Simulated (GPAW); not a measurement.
# GdIn3: exchange couplings by hand from total energies

Aim: get Heisenberg couplings of GdIn3 from the energies of collinear orders, with pencil and paper, and test them on an order left out of the fit.

Method: PBE with U = 6 eV on Gd f; plane waves with GPAW's PAW setups, scalar-relativistic, in GPAW 26.7.0.

### 1. The starting structure

Symmetry: Pm-3m, No. 221, cubic system. Conventional cell: a = 4.639 Å, b = 4.639 Å, c = 4.639 Å, α = 90.00°, β = 90.00°, γ = 90.00°. Nearest to Gd lie 12 In at 3.28 Å. Nearest to In lie 4 Gd at 3.28 Å and 8 In at 3.28 Å. Farther neighbours are not listed.

The cell comes from a database of computed structures and need not be the stable phase.

### 2. The parallel order

All energies count from this run. A Hubbard U of customary size acts on the open shell; it was not fitted to this crystal.

The input, order1.py:

```python
import json
import numpy as np
from ase import Atoms
from ase.parallel import paropen, parprint
from gpaw import GPAW

atoms = Atoms(['Gd', 'In', 'In', 'In'],
    cell=[[4.63934027, 0.0, 0.0],
         [0.0, 4.63934027, 0.0],
         [0.0, 0.0, 4.63934027]],
    scaled_positions=[[0.0, 0.0, 0.0],
         [0.5, 0.0, 0.5],
         [0.0, 0.5, 0.5],
         [0.5, 0.5, 0.0]],
    pbc=True,
    magmoms=[7.0, 0.0, 0.0, 0.0])
atoms.calc = GPAW(mode={'name': 'pw', 'ecut': 700},
    xc='PBE',
    kpts={'size': (8, 8, 8), 'gamma': True},
    occupations={'name': 'fermi-dirac', 'width': 0.05},
    convergence={'density': 1e-05, 'energy': 1e-05},
    maxiter=200,
    setups={'Gd': ':f,6.0'},
    symmetry={'tolerance': 1e-4},
    txt='order1.txt')
e = atoms.get_potential_energy(force_consistent=True)
res = {'free_energy': e, 'energy_sigma0': atoms.get_potential_energy(), 'fermi_energy': atoms.calc.get_fermi_level()}
res['moments'] = atoms.get_magnetic_moments().tolist()
res['total'] = atoms.get_magnetic_moment()
parprint('site moments (muB):', np.round(res['moments'], 3))
parprint(f"total moment: {res['total']:.3f} muB")
parprint(f'free energy: {e:.6f} eV')
atoms.calc.write('order1.gpw')
with paropen('results.json', 'w') as f:
    json.dump(res, f)
```

On the command line:

```sh
$ OMP_NUM_THREADS=1 mpirun -n 4 gpaw python order1.py > order1.log
```

Log:

```text
site moments (muB): [ 6.991 -0.01  -0.01  -0.01 ]
total moment: 7.140 muB
free energy: -23.777659 eV

--- order1.txt ---
Input parameters:
  mode=PW(ecut=700),
  convergence={'density': 1e-05, 'energy': 1e-05},
  kpts=MonkhorstPack(size=(8, 8, 8), gamma=True),
  maxiter=200,
  occupations=Occupations(name='fermi-dirac', width=0.05),
  setups={'Gd': ':f,6.0'},
  symmetry=Symmetry(tolerance=0.0001),
  xc=XC(name='PBE')

[...]
|         24 |         0.692 |     1.000 |         7.235 |     1.000 |
[...]
|         33 |        10.454 |     0.000 |        12.047 |     0.000 |
|         34 |        10.454 |     0.000 |        12.047 |     0.000 |
|         35 |        11.371 |     0.000 |        12.047 |     0.000 |
|        ... |               |           |               |           |
|         42 |        15.544 |     0.000 |        15.707 |     0.000 |

No gap
No difference between direct/indirect transitions

[key lines of the parts left out:]
Free energy:     -23.777659
Converged in 15 steps
dipole moment: (-41.594257, -41.594257, -41.594257)  # |e|*Ang
Fermi level: 8.654
```

Elapsed: 92 s, on 4 MPI ranks of Arm Neoverse V1, shared host; peak memory 1.2 GiB; 6.1 min of CPU time.

Spin moment in the augmentation sphere by atom:

| atom | spin moment in the augmentation sphere (μB) |
| --- | --- |
| Gd1 | 6.99 |
| In2 | -0.01 |
| In3 | -0.01 |
| In4 | -0.01 |

This step gave:

- magnetization: 7.140 μB
- final state: ferromagnetic

After 15 cycles the largest moment stands at 6.99 μB.

### 3. The orders used for the fit

The other orders were run with the same settings, on meshes that hold the same points. Free energies (smearing 0.05 eV, its entropy term included) are divided by the number of Gd atoms; q is in fractions of the reciprocal vectors of the first run's cell.

| order | atoms | mesh | free energy (eV) | eV per Gd | largest moment (μB) |
| --- | --- | --- | --- | --- | --- |
| F + | 4 | 8×8×8 | -23.7777 | -23.7777 | 6.99 |
| AF q=(1/2,1/2,1/2) +- | 8 | 4×8×8 | -47.5648 | -23.7824 | 7.00 |
| AF q=(0,0,1/2) +- | 8 | 8×8×4 | -47.5795 | -23.7897 | 7.01 |

### 4. Counting neighbours

With E = −Σ J e_i·e_j over ordered pairs of unit vectors, turning a neighbour from parallel to opposed costs 2J a Gd atom. So an order lies 2 Σ n J over the parallel one, n being the opposed neighbours in each shell.

| shell | distance (Å) | neighbours | opposed in AF q=(1/2,1/2,1/2) +- | opposed in AF q=(0,0,1/2) +- | opposed in AF q=(0,1/2,1/2) +- |
| --- | --- | --- | --- | --- | --- |
| J1 | 4.64 | 6 | 6 | 2 | 4 |
| J2 | 6.56 | 12 | 0 | 8 | 8 |
| J3 | 8.04 | 8 | 8 | 8 | 0 |

Only J1 and J2 are kept.

### 5. Solving

```
2 × 6 × J1 = -4.74 meV    (AF q=(1/2,1/2,1/2) +-)
2 × 2 × J1 + 2 × 8 × J2 = -12.09 meV    (AF q=(0,0,1/2) +-)
J1 = -0.40 meV
J2 = -0.66 meV
```

### 6. The test

The couplings now give the orders that were left out:

```
2 × 4 × (-0.40) + 2 × 8 × (-0.66) = -13.76 meV    (AF q=(0,1/2,1/2) +-)
```

The runs themselves:

| order | atoms | mesh | free energy (eV) | eV per Gd | largest moment (μB) | over the parallel order (meV) | foretold (meV) |
| --- | --- | --- | --- | --- | --- | --- | --- |
| AF q=(0,1/2,1/2) +- | 8 | 8×4×8 | -47.5910 | -23.7955 | 7.02 | -17.86 | -13.76 |

### 7. What came out

| Property | Result |
| --- | --- |
| J1 (Gd–Gd at 4.64 Å) | -0.4 meV |
| J2 (Gd–Gd at 6.56 Å) | -0.66 meV |
| largest miss on the orders left out | 4.1 meV |

**Reading.** The model misses the order left out by 4.1 meV, 23 % of the span of the orders, so it holds only roughly. The first dropped shell that the test feels is J3 at 8.04 Å. The site moments spread by 0.45 % over the orders. In a metal couplings reach far, and the mesh was not tested. The couplings are effective ones: further shells with opposed neighbours are folded into them or show in the miss. No mean-field temperature is given: it needs a model that holds, an unfrustrated order and couplings in all three dimensions. The f shell is half filled, so the spin-only picture is fair.

[Logs and program files are shortened in this print: banners, set-up blocks, solver, clock and traceback lines can be left out without a mark of their own.]

[Logs are printed without paths, hosts, clocks, repeated set-up lines and the standing remarks that a program may print on its own settings, such as how far it seeks lower states.]

[Hosts, paths, dates, database ids (printed as entryN), source tags and the programs' standing remarks are cut or masked in the printed files.]

[Where a cell is said to come from a database of computed structures, the database is the Materials Project.]
